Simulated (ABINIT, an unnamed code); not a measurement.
# Converging GW for GaP (P6_3mc) in ABINIT

What does each rung of G0W0 on GaP (P6_3mc) cost, and what does it buy?

Main program and level: ABINIT 10.8.3; LDA and many-body steps on it, plane waves.

## (1) The structure

The structure is hexagonal, space group P6_3mc (No. 186). Conventional cell: a = 3.842 Å, b = 3.842 Å, c = 6.333 Å, α = 90.00°, β = 90.00°, γ = 120.00°. Nearest to Ga lie 4 P at 2.36 to 2.37 Å. P has 4 Ga at 2.36 to 2.37 Å nearest. Farther neighbours are not listed.

The cell and positions are those that the Materials Project relaxed with its own functionals (PBE, PBE+U or r2SCAN), kept fixed. This is not the form that GaP usually takes at ambient conditions.

## (2) Empty states on the mesh, 3×3×2 mesh, 599 bands

This step: ABINIT 10.8.3; DFT, LDA, plane waves, norm-conserving pseudopotentials.

The sums over transitions need many empty states on a uniform mesh; this step solves for them.

run.abi

```
acell 3*1.0 Angstrom
rprim 
  3.841718884622 -0.000000000005 0.000000000000
  -1.920859442307 3.327026148284 0.000000000000
  0.000000000000 0.000000000000 6.332932730000
ntypat 2
znucl 31 15
natom 4
typat 1 1 2 2
xred 
  0.666666666667 0.333333333333 0.500054490000
  0.333333333333 0.666666666667 0.000054490000
  0.666666666667 0.333333333333 0.873945510000
  0.333333333333 0.666666666667 0.373945510000
pp_dirpath "pseudos"
pseudos "Ga.upf, P.upf"
ecut 45
ngkpt 3 3 2
nshiftk 1
shiftk 0 0 0
kptopt 1
chksymbreak 0
iscf -2
irdden 1
istwfk *1
nband 599
nbdbuf 54
tolwfr 1e-09
nstep 60
prtvol 0
indata_prefix "in"
outdata_prefix "out"
tmpdata_prefix "tmp"
```

Run with:

```bash
$ OMP_NUM_THREADS=1 mpirun -n 6 abinit run.abi > log
```

Numbers of over 12 decimals in the logs are rounded to 6 here.

The program printed:

```text
.Version 10.8.3 of ABINIT. v10.8.2 released Aug 2026.

 Symmetries : space group P6_3 m c (#186); Bravais hP (primitive hexag.)
[... echo of the input left out ...]
== DATASET  1 ==================================================================
-   mpi_nproc: 6, omp_nthreads: 1 (-1 if OMP is not activated)

--- !DatasetInfo
iteration_state: {dtset: 1, }
dimensions: {natom: 4, nkpt: 6, mband: 599, nsppol: 1, nspinor: 1, nspden: 1, mpw: 7893, }
cutoff_energies: {ecut:  45.0, pawecutdg:  -1.0, }
[...]
7.41345    7.47438    7.47458    7.47932    7.47961    7.49501    7.49804    7.49862
   7.50161    7.50181    7.53958    7.54064    7.55404    7.55918    7.56133    7.56534
   7.56665    7.56989    7.57646    7.58856    7.59107    7.60091    7.60842
 prteigrs : prtvol=0 or 1, do not print more k-points.

== END DATASET(S) ==============================================================
================================================================================

 -outvars: echo values of variables after computation  --------
            nband         599
             nkpt           6
          spgroup         186
 [... the other variables as echoed above ...]

 Calculation completed.
```

Run time: 14 min. Hardware: 6 MPI ranks of Arm Neoverse N1, shared host; peak memory 1.1 GiB.

This step gave:

* gap: 1.189 eV
* k of the valence top: 0, 0, 0
* k of the conduction bottom: 0, 0, 0
* least direct gap: 1.189 eV
* k points computed: 6
* lowest point of the top converged band, above the valence top: 182.9732 eV

On this mesh the gap is 1.189 eV.

The density comes from a self-consistent run that is not shown.

## (3) Screening, 3×3×2 mesh, 90 bands, screening to 95.2 eV

The RPA dielectric matrix is built and inverted for each q.

This step: RPA screening on LDA, plane waves, norm-conserving pseudopotentials.

run.abi, as its differences from that of step 2:

```diff
@@ -22,10 +22,11 @@
 chksymbreak 0
-iscf -2
-irdden 1
 istwfk *1
-nband 599
-nbdbuf 54
-tolwfr 1e-09
-nstep 60
-prtvol 0
+occopt 1
+irdwfk 1
+optdriver 3
+nband 90
+ecuteps 3.5
+inclvkb 2
+awtr 1
+symchi 1
 indata_prefix "in"
```

Run with:

```bash
$ OMP_NUM_THREADS=1 mpirun -n 8 abinit run.abi > log
```

The program printed:

```text
.Version 10.8.3 of ABINIT. v10.8.2 released Aug 2026.

 Symmetries : space group P6_3 m c (#186); Bravais hP (primitive hexag.)
[... echo of the input left out ...]
== DATASET  1 ==================================================================
-   mpi_nproc: 8, omp_nthreads: 1 (-1 if OMP is not activated)

--- !DatasetInfo
iteration_state: {dtset: 1, }
dimensions: {natom: 4, nkpt: 6, mband: 90, nsppol: 1, nspinor: 1, nspden: 1, mpw: 7893, }
cutoff_energies: {ecut:  45.0, pawecutdg:  -1.0, }
electrons: {nelect:   5.20000000E+01, charge:   0.00000000E+00, occopt:   1.00000000E+00, tsmear:   1.00000000E-02, }

 SCREENING: Calculation of the susceptibility and dielectric matrices

 Based on a program developped by R.W. Godby, V. Olevano, G. Onida, and L. Reining.
 Incorporated in ABINIT by V. Olevano, G.-M. Rignanese, and M. Torrent.
.Using double precision arithmetic ; gwpc =  8

[... cell and pseudopotentials left out ...]
--------------------------------------------------------------------------------

 ==== K-mesh for the wavefunctions ====
 Number of points in the irreducible wedge :     6
[... list of points left out ...]
 Together with 12 symmetry operations and time-reversal symmetry
 yields    18 points in the full Brillouin Zone.

 ==== Q-mesh for the screening function ====
 Number of points in the irreducible wedge :     6
[... list of points left out ...]
 Together with 12 symmetry operations and time-reversal symmetry
 yields    18 points in the full Brillouin Zone.

 setmesh: FFT mesh size selected  =    25x   25x   48
          total number of points  =        30000

 vcoul_init : cutoff-mode = AUXILIARY_FUNCTION
 q-points for optical limit:   1
     1)      0.000010    0.000020    0.000030

- screening: taking advantage of time-reversal symmetry
- Maximum band index for partially occupied states nbvw = 26
- Remaining bands to be divided among processors   nbcw = 64
- Number of bands treated by each node ~8

 Number of electrons calculated from density =   52.0000; Expected =   52.0000
 average of density, n =  0.095196
 r_s =    1.3586
 omega_plasma =   29.7622 [eV]

 calculating chi0 at frequencies [eV] :
  1    0.000000E+00    0.000000E+00
  2    0.000000E+00    2.976224E+01

--------------------------------------------------------------------------------
  q-point number  1        q = ( 0.000000, 0.000000, 0.000000) [r.l.u.]
--------------------------------------------------------------------------------
[... chi0 elements left out ...]
 For q-point:  0.000010 0.000020 0.000030
  dielectric constant =  21.6080
  dielectric constant without local fields =  23.6068

  Average fulfillment of the sum rule on Im[epsilon] for q-point    1 :     30.47  [%]
[... wings left out ...]
  q-point number  2        q = ( 0.333333, 0.000000, 0.000000) [r.l.u.]
--------------------------------------------------------------------------------
[... chi0 elements left out ...]
  Average fulfillment of the sum rule on Im[epsilon] for q-point    2 :     32.83  [%]

 [... 4 further q-points ...]
```

Run time: 26 s. Hardware: 8 MPI ranks; peak memory 1.8 GiB.

This step gave:

```yaml
eps_infinity_with_local_fields_on_this_mesh_along_the_program_s_q_direction: 21.61
the_same_without_local_fields: 23.61
plasma_frequency: 29.76 eV
plane_waves_in_the_screening_matrix: 161
```

Local fields lower ε∞ by 8 %. On a Γ-centred mesh this coarse the value itself is usually too large, while a short band sum pulls it down.

## (4) 90 bands, 95.2 eV

The self-energy is evaluated for the states that the input lists, and the levels follow from it, in one-shot runs by the linearised quasiparticle equation.

This step: G0W0 on LDA, plane waves, norm-conserving pseudopotentials.

run.abi, as its differences from that of step 3:

```diff
@@ -25,8 +25,15 @@
 irdwfk 1
-optdriver 3
+optdriver 4
 nband 90
+gwcalctyp 0
+ecutsigx 45
+symsigma 1
+nkptgw 1
+kptgw 
+  0.0000000000 0.0000000000 0.0000000000
+bdgw 
+  25 28
 ecuteps 3.5
-inclvkb 2
-awtr 1
-symchi 1
+irdscr 1
+ppmodel 1
 indata_prefix "in"
```

The program printed:

```text
.Version 10.8.3 of ABINIT. v10.8.2 released Aug 2026.

 Symmetries : space group P6_3 m c (#186); Bravais hP (primitive hexag.)
[... echo of the input left out ...]
== DATASET  1 ==================================================================
-   mpi_nproc: 8, omp_nthreads: 1 (-1 if OMP is not activated)

--- !DatasetInfo
iteration_state: {dtset: 1, }
dimensions: {natom: 4, nkpt: 6, mband: 90, nsppol: 1, nspinor: 1, nspden: 1, mpw: 7893, }
cutoff_energies: {ecut:  45.0, pawecutdg:  -1.0, }
electrons: {nelect:   5.20000000E+01, charge:   0.00000000E+00, occopt:   1.00000000E+00, tsmear:   1.00000000E-02, }

 SIGMA: Calculation of the GW corrections

 Based on a program developped by R.W. Godby, V. Olevano, G. Onida, and L. Reining.
 Incorporated in ABINIT by V. Olevano, G.-M. Rignanese, and M. Torrent.
.Using double precision arithmetic ; gwpc =  8

[... cell and pseudopotentials left out ...]
--------------------------------------------------------------------------------

 ==== K-mesh for the wavefunctions ====
 Number of points in the irreducible wedge :     6
[... list of points left out ...]
 Together with 12 symmetry operations and time-reversal symmetry
 yields    18 points in the full Brillouin Zone.

 ==== Q-mesh for screening function ====
 Number of points in the irreducible wedge :     6
[... list of points left out ...]
 Together with 12 symmetry operations and time-reversal symmetry
 yields    18 points in the full Brillouin Zone.

 vcoul_init : cutoff-mode = AUXILIARY_FUNCTION
 q-points for optical limit:   1
     1)      0.000010    0.000020    0.000030
 setmesh: FFT mesh size selected  =    45x   45x   80
          total number of points  =       162000

 Number of electrons calculated from density =   52.0000; Expected =   52.0000
 average of density, n =  0.095196
 r_s =    1.3586
 omega_plasma =   29.7622 [eV]

 === KS Band Gaps ===
  >>>> For spin  1
   Minimum direct gap =   1.1884 [eV], located at k-point      :   0.0000  0.0000  0.0000
   Fundamental gap    =   1.1884 [eV], Top of valence bands at :   0.0000  0.0000  0.0000
                                       Bottom of conduction at :   0.0000  0.0000  0.0000
 SIGMA fundamental parameters:
 PLASMON POLE MODEL  1
 number of plane-waves for SigmaX                 7825
 number of plane-waves for SigmaC and W            161
 number of plane-waves for wavefunctions          7825
 number of bands                                    90
 number of independent spin polarizations            1
 number of spinorial components                      1
 number of k-points in IBZ                           6
 number of q-points in IBZ                           6
 number of symmetry operations                      12
 number of k-points in BZ                           18
 number of q-points in BZ                           18
 number of frequencies for dSigma/dE                 9
 frequency step for dSigma/dE [eV]                0.25
 number of omega for Sigma on real axis              0
 max omega for Sigma on real axis  [eV]           0.00
 zcut for avoiding poles [eV]                     0.10

 EPSILON^-1 parameters (SCR file):
 dimension of the eps^-1 matrix on file            161
 dimension of the eps^-1 matrix used               161
 number of plane-waves for wavefunctions          7825
 number of bands                                    90
 number of q-points in IBZ                           6
 number of frequencies                               2
 number of real frequencies                          1
 number of imag frequencies                          1

 matrix elements of self-energy operator (all in [eV])

 Perturbative Calculation

--- !SelfEnergy_ee
iteration_state: {dtset: 1, }
kpoint     : [   0.000,    0.000,    0.000, ]
spin       : 1
KS_gap     :    1.188
QP_gap     :    2.200
Delta_QP_KS:    1.011
data: !SigmaeeData |
     Band     E0 <VxcDFT>   SigX SigC(E0)      Z dSigC/dE  Sig(E)    E-E0       E
       25   5.178 -13.249 -15.208   1.758   0.784  -0.276 -13.406  -0.157   5.021
       26   5.178 -13.249 -15.208   1.758   0.784  -0.276 -13.406  -0.157   5.021
       27   6.366 -12.238  -7.446  -3.722   0.798  -0.252 -11.384   0.854   7.221
       28   6.783 -13.132  -8.164  -3.749   0.792  -0.263 -12.167   0.965   7.748

== END DATASET(S) ==============================================================
================================================================================

 -outvars: echo values of variables after computation  --------
           etotal      0.0000000000E+00
            nband          90
             nkpt           6
          spgroup         186
 [... the other variables as echoed above ...]

 Calculation completed.
```

It took 6.2 s on 8 MPI ranks; peak memory 1.1 GiB.

This step gave:

```yaml
g0w0_gap_on_the_points_computed: 2.2 eV
starting_gap_on_the_mesh: 1.189 eV
k_of_the_valence_top: 0, 0, 0
k_of_the_conduction_bottom: 0, 0, 0
z_at_the_valence_top: 0.784
z_at_the_conduction_bottom: 0.798
least_direct_g0w0_gap_on_the_computed_points: 2.2 eV
```

The gap on the mesh goes from 1.19 eV to 2.20 eV, a correction of +1.01 eV.

## (5) Screening, 3×3×2 mesh, 238 bands, screening to 176.9 eV

This step: RPA screening on LDA, plane waves, norm-conserving pseudopotentials.

run.abi, as its differences from that of step 4:

```diff
@@ -25,15 +25,8 @@
 irdwfk 1
-optdriver 4
-nband 90
-gwcalctyp 0
-ecutsigx 45
-symsigma 1
-nkptgw 1
-kptgw 
-  0.0000000000 0.0000000000 0.0000000000
-bdgw 
-  25 28
-ecuteps 3.5
-irdscr 1
-ppmodel 1
+optdriver 3
+nband 238
+ecuteps 6.5
+inclvkb 2
+awtr 1
+symchi 1
 indata_prefix "in"
```

The program printed:

```text
.Version 10.8.3 of ABINIT. v10.8.2 released Aug 2026.

 Symmetries : space group P6_3 m c (#186); Bravais hP (primitive hexag.)
[... echo of the input left out ...]
== DATASET  1 ==================================================================
-   mpi_nproc: 8, omp_nthreads: 1 (-1 if OMP is not activated)

--- !DatasetInfo
iteration_state: {dtset: 1, }
dimensions: {natom: 4, nkpt: 6, mband: 238, nsppol: 1, nspinor: 1, nspden: 1, mpw: 7893, }
cutoff_energies: {ecut:  45.0, pawecutdg:  -1.0, }
electrons: {nelect:   5.20000000E+01, charge:   0.00000000E+00, occopt:   1.00000000E+00, tsmear:   1.00000000E-02, }

 SCREENING: Calculation of the susceptibility and dielectric matrices

 Based on a program developped by R.W. Godby, V. Olevano, G. Onida, and L. Reining.
 Incorporated in ABINIT by V. Olevano, G.-M. Rignanese, and M. Torrent.
.Using double precision arithmetic ; gwpc =  8

[... cell and pseudopotentials left out ...]
--------------------------------------------------------------------------------

 ==== K-mesh for the wavefunctions ====
 Number of points in the irreducible wedge :     6
[... list of points left out ...]
 Together with 12 symmetry operations and time-reversal symmetry
 yields    18 points in the full Brillouin Zone.

 ==== Q-mesh for the screening function ====
 Number of points in the irreducible wedge :     6
[... list of points left out ...]
 Together with 12 symmetry operations and time-reversal symmetry
 yields    18 points in the full Brillouin Zone.

 setmesh: FFT mesh size selected  =    27x   27x   50
          total number of points  =        36450

 vcoul_init : cutoff-mode = AUXILIARY_FUNCTION
 q-points for optical limit:   1
     1)      0.000010    0.000020    0.000030

- screening: taking advantage of time-reversal symmetry
- Maximum band index for partially occupied states nbvw = 26
- Remaining bands to be divided among processors   nbcw = 212
- Number of bands treated by each node ~26

 Number of electrons calculated from density =   52.0000; Expected =   52.0000
 average of density, n =  0.095196
 r_s =    1.3586
 omega_plasma =   29.7622 [eV]

 calculating chi0 at frequencies [eV] :
  1    0.000000E+00    0.000000E+00
  2    0.000000E+00    2.976224E+01

--------------------------------------------------------------------------------
  q-point number  1        q = ( 0.000000, 0.000000, 0.000000) [r.l.u.]
--------------------------------------------------------------------------------
[... chi0 elements left out ...]
 For q-point:  0.000010 0.000020 0.000030
  dielectric constant =  21.6803
  dielectric constant without local fields =  23.6330

  Average fulfillment of the sum rule on Im[epsilon] for q-point    1 :     49.99  [%]
[... wings left out ...]
  q-point number  2        q = ( 0.333333, 0.000000, 0.000000) [r.l.u.]
--------------------------------------------------------------------------------
[... chi0 elements left out ...]
  Average fulfillment of the sum rule on Im[epsilon] for q-point    2 :     52.11  [%]

 [... 4 further q-points ...]
```

The job ended after 2.1 min (8 MPI ranks; peak memory 2.6 GiB).

Numbers from this step:

```yaml
eps_infinity_with_local_fields_on_this_mesh_along_the_program_s_q_direction: 21.68
the_same_without_local_fields: 23.63
plasma_frequency: 29.76 eV
plane_waves_in_the_screening_matrix: 415
```

(Part 1 of 2 ends here.)

[Paths, hosts, dates, memory and timing lines, banners, echoed tables and standing remarks are left out of the program output.]

[Logs are printed without paths, hosts, clocks, repeated set-up lines and the standing remarks that a program may print on its own settings, such as how far it seeks lower states.]

[Runs of the session that timed out or met a known fault of the program may be left out.]

[Hosts, paths, dates, database ids (printed as entryN), source tags and the programs' standing remarks are cut or masked in the printed files.]

[G0W0 gaps are taken among the corrected bands and points alone; a level outside them can change the order at an edge.]

[Where the unnamed code stands beside ABINIT at settings called matched, ABINIT's density can come from a denser mesh and the files from another edition; pairs whose starting gaps differed by over 0.03 eV were left out, so agreement reads better than it is.]
